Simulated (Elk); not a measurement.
# Bands of LaCo2P2 in the lowest magnetic state tried

Wanted: the exchange-split electronic structure of LaCo2P2.

Method: PBE; all-electron APW+lo, Dirac cores, scalar-relativistic bands, in Elk 11.2.3 (patched build).

**1. Starting point**

It takes space group I4/mmm (No. 139, tetragonal). The conventional cell has a = 3.800 Å, b = 3.800 Å, c = 11.014 Å, α = 90.00°, β = 90.00°, γ = 90.00°. Nearest to La lie 8 P at 3.15 Å and 8 Co at 3.35 Å. Co has 4 P at 2.20 Å and 4 Co at 2.69 Å and 4 La at 3.35 Å nearest. P has 4 Co at 2.20 Å and 4 La at 3.15 Å nearest. Farther neighbours are not listed.

Coordinates:

```cif
data_structure
_symmetry_space_group_name_H-M 'I4/mmm'
_symmetry_Int_Tables_number 139
_cell_length_a 3.8004
_cell_length_b 3.8004
_cell_length_c 11.0141
_cell_angle_alpha 90.000
_cell_angle_beta 90.000
_cell_angle_gamma 90.000
_cell_volume 159.08
loop_
_atom_site_label
_atom_site_type_symbol
_atom_site_symmetry_multiplicity
_atom_site_Wyckoff_symbol
_atom_site_fract_x
_atom_site_fract_y
_atom_site_fract_z
_atom_site_occupancy
La1 La 2 a 0.00000 0.00000 0.00000 1
Co1 Co 4 d 0.00000 0.50000 0.25000 1
P1 P 4 e 0.00000 0.00000 0.35035 1
```

The cell comes from a database of computed structures and need not be the stable phase.

**2. The magnetic state**

Bands and densities of states are read from a converged potential, so the magnetic state comes first.

This is the lowest of the starts that converged (ferro ++).

Moments are seeded by fields in the spheres (the last three columns under atoms), set against the wanted direction and reduced each loop.

elk.in

```
tasks
  0

xctype
  20

rgkmax
  7.0

nempty
  8

swidth
  0.003675

reducebf
  0.5

epsengy
  1e-05

maxscl
  100

lmaxi
  3

spinpol
  .true.

sppath
  './'

avec
  -3.59083740635 3.59083740635 10.40681631641
  3.59083740635 -3.59083740635 10.40681631641
  3.59083740635 3.59083740635 -10.40681631641

atoms
  3
  'La.in'
  1
  0.0000000000 0.0000000000 0.0000000000   0.000000 0.000000 0.000000
  'Co.in'
  2
  0.7500000000 0.2500000000 0.5000000000   0.000000 0.000000 -0.100000
  0.2500000000 0.7500000000 0.5000000000   0.000000 0.000000 -0.100000
  'P.in'
  2
  0.3503490900 0.3503490900 0.0000000000   0.000000 0.000000 0.000000
  0.6496509100 0.6496509100 0.0000000000   0.000000 0.000000 0.000000

ngridk
  14 14 14
```

Command:

```bash
$ OMP_NUM_THREADS=4 elk
```

Numbers of over 12 decimals in the logs are rounded to 6 here.

What it wrote:

```text
Warning(init1): few empty states an atom for a second variation :    8.000000000
 they are its basis, with spin, DFT+U, afieldc (12 by default), in Hartree-Fock and RDMFT; 30 and more for pressures
Warning(gndstate): core states of species 1 leak from the muffin-tin :   0.2175377427E-03
Warning(gndstate): core states of species 2 leak from the muffin-tin :   0.1820502883E-02
Warning(gndstate): core states of species 3 leak from the muffin-tin :   0.1256459070E-02

--- INFO.OUT ---
┌─────────────────────────┐
│ Elk code version 11.2.3 │
└─────────────────────────┘

All units are atomic (Hartree, Bohr, etc.)

┌─────────────────────────────────────────────────┐
│ Ground-state run starting from atomic densities │
└─────────────────────────────────────────────────┘

Lattice vectors :
  -3.590837406       3.590837406       10.40681632
   3.590837406      -3.590837406       10.40681632
   3.590837406       3.590837406      -10.40681632

Species : 1 (La)
 parameters loaded from : La.in
 name : lanthanum
 nuclear charge    :   -57.00000000
 electronic charge :    57.00000000
 atomic mass :    253209.2366
 muffin-tin radius :    2.800000000
 number of radial points in muffin-tin :   1393
 inner part over the whole radius :   0.9924947902E-02
 number on inner part of muffin-tin    :    996
 approximate nuclear radius :   0.9226798129E-04
 number of mesh points to nuclear radius :    505
 atomic positions (lattice), magnetic fields (Cartesian) :
  1 :   0.00000000  0.00000000  0.00000000    0.00000000  0.00000000  0.00000000

Species : 2 (Co)
 parameters loaded from : Co.in
 name : cobalt
 nuclear charge    :   -27.00000000
 electronic charge :    27.00000000
 atomic mass :    107428.6517
 muffin-tin radius :    2.141265669
 number of radial points in muffin-tin :    993
 inner part over the whole radius :   0.9864668152E-02
 number on inner part of muffin-tin    :    698
 approximate nuclear radius :   0.7243775530E-04
 number of mesh points to nuclear radius :    336
 atomic positions (lattice), magnetic fields (Cartesian) :
  1 :  -0.25000000  0.25000000  0.50000000    0.00000000  0.00000000 -0.10000000
  2 :   0.25000000 -0.25000000  0.50000000    0.00000000  0.00000000 -0.10000000

Species : 3 (P)
 parameters loaded from : P.in
 name : phosphorus
 nuclear charge    :   -15.00000000
 electronic charge :    15.00000000
 atomic mass :    56461.71230
 muffin-tin radius :    1.962826864
 number of radial points in muffin-tin :    793
 inner part over the whole radius :   0.9949098557E-02
 number on inner part of muffin-tin    :    552
 approximate nuclear radius :   0.6081821256E-04
 number of mesh points to nuclear radius :    250
 atomic positions (lattice), magnetic fields (Cartesian) :
  1 :   0.35034909  0.35034909  0.00000000    0.00000000  0.00000000  0.00000000
  2 :  -0.35034909 -0.35034909  0.00000000    0.00000000  0.00000000  0.00000000

Total number of atoms per unit cell :    5
Total muffin-tin volume :    237.5538752
 ratio of muffin-tin to unit cell volume :   0.4425809917

Spin treatment :
 spin-polarised
 global magnetic field (Cartesian) :    0.000000000       0.000000000       0.000000000
 collinear magnetisation in z-direction

Number of Bravais lattice symmetries :   16
Number of crystal symmetries         :   16
Crystal has inversion symmetry
Real symmetric eigensolver will be used

k-point grid :     14    14    14
k-point offset :    0.000000000       0.000000000       0.000000000
k-point set is reduced with full crystal symmetry group
Total number of k-points :      244

Muffin-tin radius times maximum |G+k| :    7.000000000
 using average radius
Maximum |G+k| for APW functions       :    3.179452361
Maximum (1/2)|G+k|²                   :    5.054458658
Maximum |G| for potential and density :    12.00000000
Constant for pseudocharge density :    8
 order of it for each species :   15  15  15
 order of it for pair densities of each species (exact exchange by exxq0 0: 15) :   15   9   7
Radial integration step length :    1

G-vector grid sizes :     45    45    45
Number of G-vectors :    15803

Maximum angular momentum used for
 APW functions            :    8
 outer part of muffin-tin :    6
 inner part of muffin-tin :    3

Number of empty states         :     40
Total number of valence states :    132
Total number of core states    :     90

Third-order local-orbitals added for an l without core states : T
Total number of local-orbitals :     67

Exchange-correlation functional :     20     0     0
 Perdew-Burke-Ernzerhof, Phys. Rev. Lett. 77, 3865 (1996)
 gradient requirement :    1
 generalised gradient approximation (GGA)

Smearing type :    3
 Fermi-Dirac
Smearing width :   0.3675000000E-02
Effective electronic temperature (K) :    1160.473216

Mixing type :    3
 Broyden mixing, J. Phys. A: Math. Gen. 17, L317 (1984)

Kohn-Sham potential initialised from atomic data

┌──────────────────────────────┐
│ Self-consistent loop started │
└──────────────────────────────┘

┌─────────────────┐
│ Loop number : 1 │
└─────────────────┘

Energies :
 Fermi                       :     0.235044
 sum of occupied eigenvalues :     -7234.1798165031
 electron kinetic            :      12611.596492115
 core electron kinetic       :      12267.480790528
 Coulomb                     :     -24211.348108025
 Coulomb potential           :     -19338.959973881
 nuclear-nuclear             :     -1380.6824719182
 electron-nuclear            :     -26354.140102609
 Hartree                     :      3523.4744665016
 Madelung                    :     -14541.868121085
 xc potential                :     -506.67166502143
 xc effective B-field        :    -0.71093313512663E-01
 external B-field            :      0.000000
 exchange                    :     -363.80871465880
 correlation                 :     -6.930936
 electron entropic           :    -0.28082279102418E-02
 total energy                :     -11970.494075212
 (external B-field energy excluded from total)

Density of states at Fermi energy :    61.73374487
 (states/Hartree/unit cell)

Estimated indirect band gap :   0.9121489998E-04
 from k-point 169 to k-point 202
Estimated direct band gap   :   0.5782571680E-03
 at k-point 202

Charges :
 core                        :    90.00000000
 valence                     :    51.00000000
 interstitial                :    8.945084279
 muffin-tins (core leakage)
  species : 1 (La)
   atom 1                    :    54.20885452     (  0.2265970310E-03)
  species : 2 (Co)
   atom 1                    :    26.16686977     (  0.1843492266E-02)
   atom 2                    :    26.16686977     (  0.1843492266E-02)
  species : 3 (P)
   atom 1                    :    12.75616083     (  0.1298011894E-02)
   atom 2                    :    12.75616083     (  0.1298011894E-02)
 total in muffin-tins        :    132.0549157
 total calculated charge     :    140.9933907
 total charge                :    141.0000000
 error                       :   0.6609272362E-02

Moments :
 interstitial                :  -0.2004710761E-03
 muffin-tins
  species : 1 (La)
   atom 1                    :   0.2165765045E-01
  species : 2 (Co)
   atom 1                    :    1.258737463
   atom 2                    :    1.258737463
  species : 3 (P)
   atom 1                    :   0.5338392642E-02
   atom 2                    :   0.5338392642E-02
 total in muffin-tins        :    2.549809361
 total moment                :    2.549608890

[... earlier loops left out ...]

┌──────────────────┐
│ Loop number : 20 │
└──────────────────┘

Energies :
 Fermi                       :     0.379864
 sum of occupied eigenvalues :     -7216.5641405957
 electron kinetic            :      12608.847272985
 core electron kinetic       :      12266.932581811
 Coulomb                     :     -24207.635250524
 Coulomb potential           :     -19343.467151482
 nuclear-nuclear             :     -1380.6824719182
 electron-nuclear            :     -26342.119094133
 Hartree                     :      3515.1663155269
 Madelung                    :     -14535.901674784
 xc potential                :     -481.92902668082
 xc effective B-field        :    -0.15235090184758E-01
 external B-field            :      0.000000
 exchange                    :     -363.24258276457
 correlation                 :     -6.934427
 electron entropic           :    -0.42033914429774E-02
 total energy                :     -11968.969190547
 (external B-field energy excluded from total)

Density of states at Fermi energy :    91.27740043
 (states/Hartree/unit cell)

Estimated indirect band gap :   0.1858072073E-03
 from k-point 164 to k-point 53
Estimated direct band gap   :   0.1244472280E-02
 at k-point 215

Charges :
 core                        :    90.00000000
 valence                     :    51.00000000
 interstitial                :    9.295728942
 muffin-tins (core leakage)
  species : 1 (La)
   atom 1                    :    54.59243064     (  0.2175377427E-03)
  species : 2 (Co)
   atom 1                    :    25.81959788     (  0.1820502883E-02)
   atom 2                    :    25.81959788     (  0.1820502883E-02)
  species : 3 (P)
   atom 1                    :    12.73632233     (  0.1256459070E-02)
   atom 2                    :    12.73632233     (  0.1256459070E-02)
 total in muffin-tins        :    131.7042711
 total calculated charge     :    140.9935596
 total charge                :    141.0000000
 error                       :   0.6440406243E-02

Moments :
 interstitial                :   0.1064521058E-01
 muffin-tins
  species : 1 (La)
   atom 1                    :   0.1617912854E-01
  species : 2 (Co)
   atom 1                    :   0.4931428824
   atom 2                    :   0.4931428824
  species : 3 (P)
   atom 1                    :   0.8602626747E-02
   atom 2                    :   0.8602626747E-02
 total in muffin-tins        :    1.019670147
 total moment                :    1.030315357

┌──────────────────────────────┐
│ Self-consistent loop stopped │
└──────────────────────────────┘

Warning : core states of species 1 leak from the muffin-tin :   0.2175377427E-03

Warning : core states of species 2 leak from the muffin-tin :   0.1820502883E-02

Warning : core states of species 3 leak from the muffin-tin :   0.1256459070E-02

Wrote STATE.OUT
```

Run time: 20 min. Hardware: 4 threads of Arm Neoverse V1, shared host; peak memory 0.62 GiB.

Spin moment in the muffin-tin sphere by atom:

| atom | spin moment in the muffin-tin sphere (μB) |
| --- | --- |
| La1 | 0.016 |
| Co2 | 0.493 |
| Co3 | 0.493 |
| P4 | 0.009 |
| P5 | 0.009 |

Numbers from this step:

```yaml
density_of_states_at_the_fermi_level: 3.354 states/eV/cell
moment_between_the_spheres: 0.01064 μB
magnetization: 1.030 μB
final_state: ferromagnetic
```

**3. Levels along a path and on the mesh**

The potential is kept. Point names follow a standard table for this cell's lattice and can differ from other conventions. The density of states is interpolated from the levels on the mesh (so its value at the Fermi level can differ from the smeared one of the ground-state run), and the bands are solved anew along a path of special points.

elk.in: that of step 2 with these lines changed.

```diff
@@ -1,3 +1,7 @@
 tasks
-  0
+  10
+  20
+  15
+  33
+  73
 
@@ -45,4 +49,4 @@
   2
-  0.7500000000 0.2500000000 0.5000000000   0.000000 0.000000 -0.100000
-  0.2500000000 0.7500000000 0.5000000000   0.000000 0.000000 -0.100000
+  0.7500000000 0.2500000000 0.5000000000   0.000000 0.000000 -0.000100
+  0.2500000000 0.7500000000 0.5000000000   0.000000 0.000000 -0.000100
   'P.in'
@@ -54 +58,22 @@
   14 14 14
+
+wplot
+  300 60 1
+  -0.35000 0.25000
+
+plot1d
+  7 84
+  0.00000000 0.00000000 0.00000000
+  0.00000000 0.00000000 0.50000000
+  0.25000000 0.25000000 0.25000000
+  0.00000000 0.50000000 0.00000000
+  0.00000000 0.00000000 0.00000000
+  0.50000000 0.50000000 -0.50000000
+  0.27976430 0.72023570 -0.27976430
+
+plot3d
+  0 0 0
+  1 0 0
+  0 1 0
+  0 0 1
+  31 31 31
```

Command:

```bash
$ OMP_NUM_THREADS=4 elk
```

What it wrote:

```text
┌─────────────────────────────────┐
│ Elk code version 11.2.3 started │
└─────────────────────────────────┘

Info(readinput): the functional depends on the density's gradient
 muffin-tin radial points multiplied by    2.00000
 (not where nrmtscf is given)

┌───────────────────┐
│ Current task : 10 │
└───────────────────┘
Info(checkmt): changed muffin-tin radius of species 2 (Co) from   2.4000 to   2.1413
Info(checkmt): changed muffin-tin radius of species 3 (P) from   2.2000 to   1.9628

Info(writedos):
 Total density of states written to TDOS.OUT

 Partial density of states written to PDOS_Sss_Aaaaa.OUT
 for all species and atoms

 Spin-quantisation axis :    0.000000000       0.000000000       1.000000000

 Eigenvalues of a random matrix symmetrised with the site
 symmetries in the Yₗₘ basis written to ELMIREP.OUT for all
 species and atoms. Degenerate eigenvalues correspond to
 irreducible representations of each site symmetry group

 Interstitial density of states written to IDOS.OUT

 Fermi energy is at zero in plots

 DOS units are states/Hartree/unit cell

┌───────────────────┐
│ Current task : 20 │
└───────────────────┘

Info(bandstr):
 Band structure plot written to BAND.OUT

 Fermi energy is at zero in plot

 Vertex location lines written to BANDLINES.OUT

┌───────────────────┐
│ Current task : 15 │
└───────────────────┘

Warning(init1): few empty states an atom for a second variation :    8.000000000
 they are its basis, with spin, DFT+U, afieldc (12 by default), in Hartree-Fock and RDMFT; 30 and more for pressures

Info(writelsj):
 muffin-tin L, S and J expectation values written to LSJ.OUT

┌───────────────────┐
│ Current task : 33 │
└───────────────────┘

Info(rhoplot): 3D density plot written to RHO3D.OUT

┌───────────────────┐
│ Current task : 73 │
└───────────────────┘

Info(vecplot):
 3D magnetisation density written to MAG3D.OUT

┌──────────────────┐
│ Elk code stopped │
└──────────────────┘
```

Elapsed: 9.5 min, on 4 threads; peak memory 0.96 GiB; 33 min of CPU time.

Electronic bands along the path, in eV, zero at the Fermi level; # counts the bands kept:

| point | up #13 | up #14 | up #15 | up #16 | down #12 | down #13 | down #14 | down #15 |
| --- | --- | --- | --- | --- | --- | --- | --- | --- |
| Γ | -0.84 | -0.78 | 1.96 | 1.96 | -0.84 | -0.75 | 0.22 | 2.15 |
| 0.48 of the way | -0.43 | -0.37 | 0.11 | 1.88 | -1.15 | -0.23 | 0.36 | 0.40 |
| X | -1.27 | -1.09 | -0.41 | -0.34 | -1.11 | -1.10 | -0.93 | 0.37 |
| halfway | -1.27 | -1.23 | -0.39 | -0.34 | -1.11 | -1.10 | -1.05 | 0.39 |
| P | -1.45 | -1.26 | -0.35 | -0.35 | -1.11 | -1.10 | -1.10 | 0.43 |
| 0.47 of the way | -0.80 | -0.42 | -0.01 | 0.21 | -1.15 | -0.56 | -0.07 | 0.61 |
| N | -0.03 | 0.11 | 0.61 | 1.23 | -1.37 | 0.28 | 0.36 | 0.81 |
| halfway | -0.65 | -0.22 | 0.90 | 1.91 | -1.04 | -0.48 | 0.43 | 1.12 |
| Γ | -0.84 | -0.78 | 1.96 | 1.96 | -0.84 | -0.75 | 0.22 | 2.15 |
| 0.55 of the way | -0.77 | -0.20 | 1.27 | 1.95 | -0.67 | 0.03 | 0.23 | 1.41 |
| M | -0.77 | -0.04 | 0.19 | 1.87 | -0.51 | 0.23 | 0.30 | 0.50 |
| halfway | -0.25 | -0.15 | 0.75 | 1.13 | -0.07 | -0.01 | 0.46 | 0.94 |
| S | -0.25 | 0.00 | 1.19 | 1.37 | -0.81 | -0.02 | 0.33 | 1.30 |

The density of states has structure finer than the step of the table below, so its rows give means over 0.5 eV, whole bins alone (the curve runs from -9.52 to 6.75 eV). Peaks (eV: height): up -4.30: 4.75, -1.85: 4.87, -1.52: 4.73, -0.33: 3.14; down -4.08: 5.05, -1.63: 5.27, -1.14: 4.65, 0.44: 4.47; La1 d up -4.35: 0.127, 0.11: 0.228, 4.63: 0.794; La1 d down -1.63: 0.161, -0.33: 0.197, 0.44: 0.300, 4.73: 0.836; Co2 d up -4.30: 0.804, -1.85: 1.95, -1.52: 1.97, -0.33: 1.03.

Density of states against energy, zero at the Fermi level; means over each step; 7 of 8 lines; values in states/eV/cell:

```csv
energy (eV),up,down,La1 d up,La1 d down,Co2 d up,Co2 d down,P4 p up
-7.5,0,0,0,0,0,0,0
-7.0,5.0e-4,0,1.6e-5,0,3.2e-5,0,5.8e-5
-6.5,0.350,0.160,0.00971,0.00561,0.0264,0.00925,0.0362
-6.0,1.38,1.26,0.0281,0.0284,0.101,0.0745,0.145
-5.5,1.41,1.53,0.0215,0.0262,0.122,0.109,0.151
-5.0,0.787,0.810,0.0130,0.0141,0.0982,0.0773,0.0830
-4.5,2.80,1.64,0.0723,0.0474,0.453,0.205,0.314
-4.0,4.14,4.40,0.0876,0.107,0.692,0.666,0.465
-3.5,1.66,2.03,0.0243,0.0413,0.442,0.358,0.107
-3.0,1.38,0.568,0.0157,0.00638,0.513,0.192,0.0150
-2.5,1.87,1.66,0.0354,0.0212,0.700,0.604,0.0128
-2.0,3.99,2.52,0.0931,0.0734,1.55,0.912,0.0269
-1.5,3.45,4.40,0.0639,0.123,1.40,1.69,0.0339
-1.0,1.18,2.78,0.0432,0.0546,0.371,1.09,0.0355
-0.5,2.47,1.63,0.190,0.139,0.726,0.429,0.0652
0.0,2.21,1.17,0.183,0.118,0.607,0.284,0.0913
0.5,1.27,2.99,0.144,0.209,0.266,0.986,0.0704
1.0,0.855,1.34,0.0952,0.149,0.149,0.302,0.0613
1.5,0.730,0.750,0.0934,0.0810,0.118,0.136,0.0576
2.0,0.891,0.997,0.152,0.148,0.130,0.168,0.0681
2.5,1.12,1.07,0.300,0.252,0.118,0.137,0.0632
3.0,1.35,1.34,0.462,0.438,0.0938,0.113,0.0356
3.5,1.77,1.75,0.645,0.630,0.105,0.124,0.0473
4.0,1.91,1.89,0.655,0.647,0.106,0.119,0.0551
4.5,2.08,2.11,0.732,0.743,0.0999,0.115,0.0877
5.0,1.42,1.51,0.453,0.498,0.0643,0.0764,0.0721
5.5,1.24,1.33,0.303,0.329,0.0545,0.0638,0.0614
6.0,0.866,0.846,0.161,0.161,0.0395,0.0424,0.0359
```

**4. What came out**

* state: ferromagnetic
* largest moment: 0.493 μB

In words: Right at the Fermi level (the table gives means over its steps) the density of states is 2.1 states/eV a cell for spin up and 1.0 for spin down. Within the window shown, the centres of the Co2 d states of the two spins lie 0.47 eV apart, a rough measure of the splitting of the spins. The state is the lowest of the starts that converged. These are Kohn–Sham levels without spin–orbit coupling.

[Logs and program files are shortened in this print: banners, set-up blocks, solver, clock and traceback lines can be left out without a mark of their own.]

[Logs are printed without paths, hosts, clocks, repeated set-up lines and the standing remarks that a program may print on its own settings, such as how far it seeks lower states.]

[Hosts, paths, dates, database ids (printed as entryN), source tags and the programs' standing remarks are cut or masked in the printed files.]

[Where a cell is said to come from a database of computed structures, the database is the Materials Project.]
